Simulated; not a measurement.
# BaMn2Sb2: which magnetic order is lowest, part 2 of 2

A self-consistent run ends on one state, which hangs on the start. Several orders of BaMn2Sb2 are therefore started and their energies compared.

Plane-wave spin-polarised DFT; first run at PBEsol; each input names its own settings.

So far, largest site moment (μB): step 2 (run 1 (ferro ++)) 3.57; step 3 (run 2 (antiferro +−)) 3.64; step 4 (start 3: antiferro q=(1/2,1/2,1/2) +−+−) 3.57.

In doubt: couplings from runs with rigid moments are approximate, which bears on exchange couplings and what follows from them.

## 5. Order 4, typed as antiferro q=(1/2,1/2,1/2) +−−+

Level of this step: PBEsol; plane-wave spin-polarised DFT, collinear, PAW, self-consistent single point; PAW set soft_1.

A self-consistent run from these starting moments shows which magnetic state they lead to.

This order needs a doubled cell of 10 atoms.

Input file input.yaml:

```yaml
crystal:
  lattice:
    - [-4.530306, 4.530306, 12.943824]
    - [0.0, 0.0, 12.943824]
    - [0.0, 4.530306, 0.0]
  atoms:
    - { symbol: Ba, position: [0.0, 0.0, 0.0] }
    - { symbol: Ba, position: [0.5, 0.0, 0.0] }
    - { symbol: Mn, position: [0.0, 0.25, 0.5], spin: 3.5 }
    - { symbol: Mn, position: [0.5, 0.25, 0.5], spin: -3.5 }
    - { symbol: Mn, position: [0.5, 0.75, 0.5], spin: -3.5 }
    - { symbol: Mn, position: [0.0, 0.75, 0.5], spin: 3.5 }
    - { symbol: Sb, position: [0.0, 0.636233, 0.0] }
    - { symbol: Sb, position: [0.5, 0.636233, 0.0] }
    - { symbol: Sb, position: [0.0, 0.363767, 0.0] }
    - { symbol: Sb, position: [0.5, 0.363767, 0.0] }
magnetization:
  spin_polarized: true
kpoints:
  mp_grid: { grid: [6, 12, 12] }
hamiltonian:
  xc: pbesol
  pseudopotentials: { kind: paw, paw: { folder: soft_1 }, xc_functional: pbe }
scf:
  occupations: { method: fermi_dirac, width: 0.1 }
  lower_state_search: "off"
checkpoint:
  write: ground.run
  compress: false
  write_wavefunctions: false
  write_every: 100000
```

Started as:

```sh
$ dft run input.yaml --threads 4 --pin off --max-ram 8192MiB --backend cpu --events-out ev --progress --plain --runs-dir out
```

Numbers of over 12 decimals in the logs are rounded to 6 here.

Output:

```text
[...]
Crystal: 10 atoms, lattice volume = 265.655 Å³
Basis set: ecut = 420 eV, 5195 PW (Γ), FFT grids on a1−a2−a3, a2, a3
Bands: 93, of which v1, the nominal top of the filled ones, is band 70 counted from 1 (69 counted from 0)
Symmetry: 16 space group operations
[...]
k-points: 100 of 864
[...]
Starting moments: Σ|m| = 14 μB on 4 of 10 sites
[...]
Free energy (F): -52836.446097 eV
[...]
Internal energy: -52836.267386 eV  (E = F + TS)
E sigma→0 (E₀):  -52836.356742 eV
Entropy (-TS):   -0.178711 eV (-17.871 meV/atom)
Fermi energy:    10.782418 eV
[...]
[key lines of the parts left out:]
SCF converged after 13 iterations
Magnetization: 0.0000 μB (70.0000 up, 70.0000 down)
```

The job ended after 59 s (4 threads of Arm Neoverse V1, shared host; peak memory 2.8 GiB; 3.8 min of CPU time).

The run ends antiferromagnetic, with moments up to 3.62 μB, 75.4 meV an atom below the first run in free energy.

## 6. Start 5: antiferro q=(0,0,1/2) +−+−

This order needs a doubled cell of 10 atoms.

This run holds the same structure in another cell (a 14.443 → 7.221 Å, b 12.944 → 7.221 Å, c 4.530 → 14.443 Å, α 90.0 → 143.4°, β 71.7 → 143.4°, γ 26.3 → 52.7°).

input.yaml, the sections that differ from step 5:

```yaml
crystal:
  lattice:
    - [-2.265153, 2.265153, 6.471912]
    - [2.265153, -2.265153, 6.471912]
    - [4.530306, 4.530306, -12.943824]
  atoms:
    - { symbol: Ba, position: [0.0, 0.0, 0.0] }
    - { symbol: Ba, position: [0.0, 0.0, 0.5] }
    - { symbol: Mn, position: [0.75, 0.25, 0.25], spin: 3.5 }
    - { symbol: Mn, position: [0.75, 0.25, 0.75], spin: -3.5 }
    - { symbol: Mn, position: [0.25, 0.75, 0.25], spin: 3.5 }
    - { symbol: Mn, position: [0.25, 0.75, 0.75], spin: -3.5 }
    - { symbol: Sb, position: [0.636233, 0.636233, 0.0] }
    - { symbol: Sb, position: [0.636233, 0.636233, 0.5] }
    - { symbol: Sb, position: [0.363767, 0.363767, 0.0] }
    - { symbol: Sb, position: [0.363767, 0.363767, 0.5] }
kpoints:
  mp_grid: { grid: [12, 12, 6] }
# magnetization, hamiltonian, scf, checkpoint: as in step 5
```

Output:

```text
[...]
Crystal: 10 atoms, lattice volume = 265.655 Å³
Basis set: ecut = 420 eV, 5155 PW (Γ)
Bands: 93, of which v1, the nominal top of the filled ones, is band 70 counted from 1 (69 counted from 0)
Symmetry: 8 space group operations
[...]
k-points: 154 of 864
[...]
Starting moments: Σ|m| = 14 μB on 4 of 10 sites
[...]
Free energy (F): -52836.168141 eV
[...]
Internal energy: -52836.020518 eV  (E = F + TS)
E sigma→0 (E₀):  -52836.094329 eV
Entropy (-TS):   -0.147623 eV (-14.762 meV/atom)
Fermi energy:    10.648325 eV
[...]
[key lines of the parts left out:]
SCF converged after 12 iterations
Magnetization: 0.0000 μB (70.0000 up, 70.0000 down)
```

The job ended after 83 s (4 threads; peak memory 3.9 GiB; 5.5 min of CPU time).

The run ends antiferromagnetic, with moments up to 3.62 μB, 47.6 meV an atom below the first run in free energy.

## 7. The states side by side

Lowest of the starts tried; no proof of the ground state. Ranking, by row:

```
                   typed order        final state  order kept  energy over the lowest (meV an atom)  energy (meV a magnetic atom)  largest moment (μB)  net moment (μB a cell)  atoms
                  antiferro +-  antiferromagnetic         yes                                     0                             0                3.642                       0      5
antiferro q=(1/2,1/2,1/2) +--+  antiferromagnetic         yes                                 7.562                          18.9                3.622                       0     10
    antiferro q=(0,0,1/2) +-+-  antiferromagnetic         yes                                 35.36                         88.39                3.623                       0     10
                      ferro ++      ferromagnetic         yes                                 82.98                         207.5                3.568                   7.576      5
antiferro q=(1/2,1/2,1/2) +-+-  antiferromagnetic         yes                                 92.13                         230.3                3.573                       0     10
```

## 8. Against a Heisenberg model

Couplings from a run on the lowest state (rigid moments), the nearest shells, then any above a tenth of the largest J:

```
 pair  distance (Å)  mean J (meV)  range within the shell (meV)
Mn–Mn          3.20         -34.4                             0
Mn–Mn          4.53         -9.73                             0
Mn–Mn          6.41        -0.800                             0
Mn–Mn          6.47         0.497                             0
Mn–Mn          7.16         0.593                             0
Mn–Mn          7.22         0.891                             0
Mn–Mn          7.90        -0.798                           2.2
Mn–Mn          9.06         0.315                             0
```

With E = −Σ J e·e over ordered pairs, summed pair by pair out to 11.55 Å, the orders cost (meV a magnetic atom):

```
                   typed order  self-consistent  from the couplings
                  antiferro +-              0.0                 0.0
antiferro q=(1/2,1/2,1/2) +--+             18.9                23.4
    antiferro q=(0,0,1/2) +-+-             88.4                56.4
                      ferro ++            207.5               272.6
antiferro q=(1/2,1/2,1/2) +-+-            230.3               283.7
```

## 9. Outcome

```json
{
 "lowest state found": "antiferromagnetic (typed antiferro +−)",
 "largest site moment in that state": "3.64 μB",
 "net moment a cell in that state": "0 μB",
 "next state": "antiferromagnetic, 18.9 meV a magnetic atom higher"
}
```

In words: Of the runs that finished, the antiferromagnetic state from the start «antiferro +−» lies lowest, with moments up to 3.64 μB, 19 meV a magnetic atom below the next, another antiferromagnetic state. The moments on Mn change by no more than 3 % between the orders, so they keep their size. The couplings rank the orders as the self-consistent runs do; the largest miss is 65.2 meV, on an order at 207 meV. These are free energies at a smearing of 0.1 eV; extrapolated to zero width the step to the next state is 30.4 meV a magnetic atom.

To bear in mind: Only free energies at a smearing of 0.1 eV are compared; with states at the Fermi level the differences shift at zero width. Only 5 distinct collinear end states were compared; further patterns, canted and longer-period orders are not in the ranking. The cell is a computed entry of a database, at its computed volume; whether it is the phase that this substance takes at low temperature was not checked, so the results belong to this structure alone. The program's own search for lower states was off in the run that this rests on.

[Logs and program files are shortened in this print: banners, set-up blocks, solver, clock and traceback lines can be left out without a mark of their own.]

[Logs are printed without paths, hosts, clocks, repeated set-up lines and the standing remarks that a program may print on its own settings, such as how far it seeks lower states.]

[Hosts, paths, dates, database ids (printed as entryN), source tags and the programs' standing remarks are cut or masked in the printed files.]

[Where a cell is said to come from a database of computed structures, the database is the Materials Project.]
